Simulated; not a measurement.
Related calculations, starting from BaSrYSbO6 (F-43m).

It takes space group F-43m (No. 216, cubic). Conventional cell: a = 8.465 Å, b = 8.465 Å, c = 8.465 Å, α = 90.00°, β = 90.00°, γ = 90.00°. Nearest to Ba lie 12 O at 2.99 Å. Nearest to Sr lie 12 O at 2.99 Å. Y has 6 O at 2.23 Å nearest. Sb has 6 O at 2.01 Å nearest. O has 1 Sb at 2.01 Å and 1 Y at 2.23 Å and 2 Sr at 2.99 Å and 2 Ba at 2.99 Å nearest. Farther neighbours and most contacts between anions are not listed.

```
Ba Sr Y Sb O
1.0
     0.00000    4.23260    4.23260
     4.23260    0.00000    4.23260
     4.23260    4.23260    0.00000
Ba Sr Y Sb O
1 1 1 1 6
Direct
  0.25000 0.25000 0.25000
  0.75000 0.75000 0.75000
  0.50000 0.50000 0.50000
  0.00000 0.00000 0.00000
  0.76308 0.23692 0.23692
  0.23692 0.76308 0.76308
  0.76308 0.76308 0.23692
  0.23692 0.23692 0.76308
  0.23692 0.76308 0.23692
  0.76308 0.23692 0.76308
```

The cell and positions are those that the Materials Project relaxed with its own functionals (PBE, PBE+U or r2SCAN), kept fixed. Spin-orbit coupling is left out unless a run names it.

Gaps on one mesh (2×2×2 mesh, 632 empty bands, screening to 150 eV, PAW set soft_1 files) as the start is changed. Program: an electronic-structure code.

| run | exact-exchange fraction | start gap (eV) | G0W0 gap (eV) |
| --- | --- | --- | --- |
| PBE | 0 | 3.552 | 5.222 |
| PBE with 15 % exact exchange | 0.15 | 4.983 | 5.850 |
| PBE with 30 % exact exchange | 0.3 | 6.460 | 6.405 |
| PBE with 75 % exact exchange | 0.75 | 11.106 | 7.756 |
| PBE with 90 % exact exchange | 0.9 | 12.705 | 8.129 |

**Question.** Fit the last column against the exact-exchange fraction by a straight line and predict the withheld run, PBE with 35 % exact exchange (exact-exchange fraction = 0.35). How good is the prediction?

Least squares: the means are x = 0.42 and y = 6.672 eV; Σ(x − x̄)(y − ȳ) = 1.92 and Σ(x − x̄)² = 0.603, so the slope is 3.184.

G0W0: 5.335 +3.1838 x eV, with an r.m.s. residual of 0.082 eV. It predicts 6.450 eV; the run gave 6.577 eV, a miss of +0.127 eV, 4 % of the range of the series. The prediction is good.

With all rows in place the slope between neighbours lies between +2.483 and +4.184, so the series is no line and its intercept is not to be trusted.

The start's gap rises by 10.20 eV per unit and the G0W0 gap by 3.18 eV, 31 % of it: G0W0 removes part of the dependence on its start, not all.

Limits: not at the basis limit; no spin-orbit coupling; coarse k mesh.

Wall times in the study that this comes from, which may hold more runs than are used here (G0W0, BaSrYSbO6, 10 atoms, k-mesh 2×2×2, cutoff 420 eV, 632 empty bands, screening cutoff 150 eV, contour deformation), all on 1 × NVIDIA H100 80GB HBM3 (shared by up to 6 runs) with 2 threads of AMD EPYC 7R13 (Zen 3), shared host:

| level | runs | wall time |
| --- | --- | --- |
| PBE | 1 | 13 s |
| PBE-type hybrid | 5 | 34 to 44 s each |

[Paths, hosts, dates, memory and timing lines, banners, echoed tables and standing remarks are left out of the program output.]

[Logs are printed without paths, hosts, clocks, repeated set-up lines and the standing remarks that a program may print on its own settings, such as how far it seeks lower states.]

[Runs of the session that timed out or met a known fault of the program may be left out.]

[Cells called generated may have been cut or substituted from an entry of the Crystallography Open Database or the Materials Project.]

[Hosts, paths, dates, database ids (printed as entryN), source tags and the programs' standing remarks are cut or masked in the printed files.]
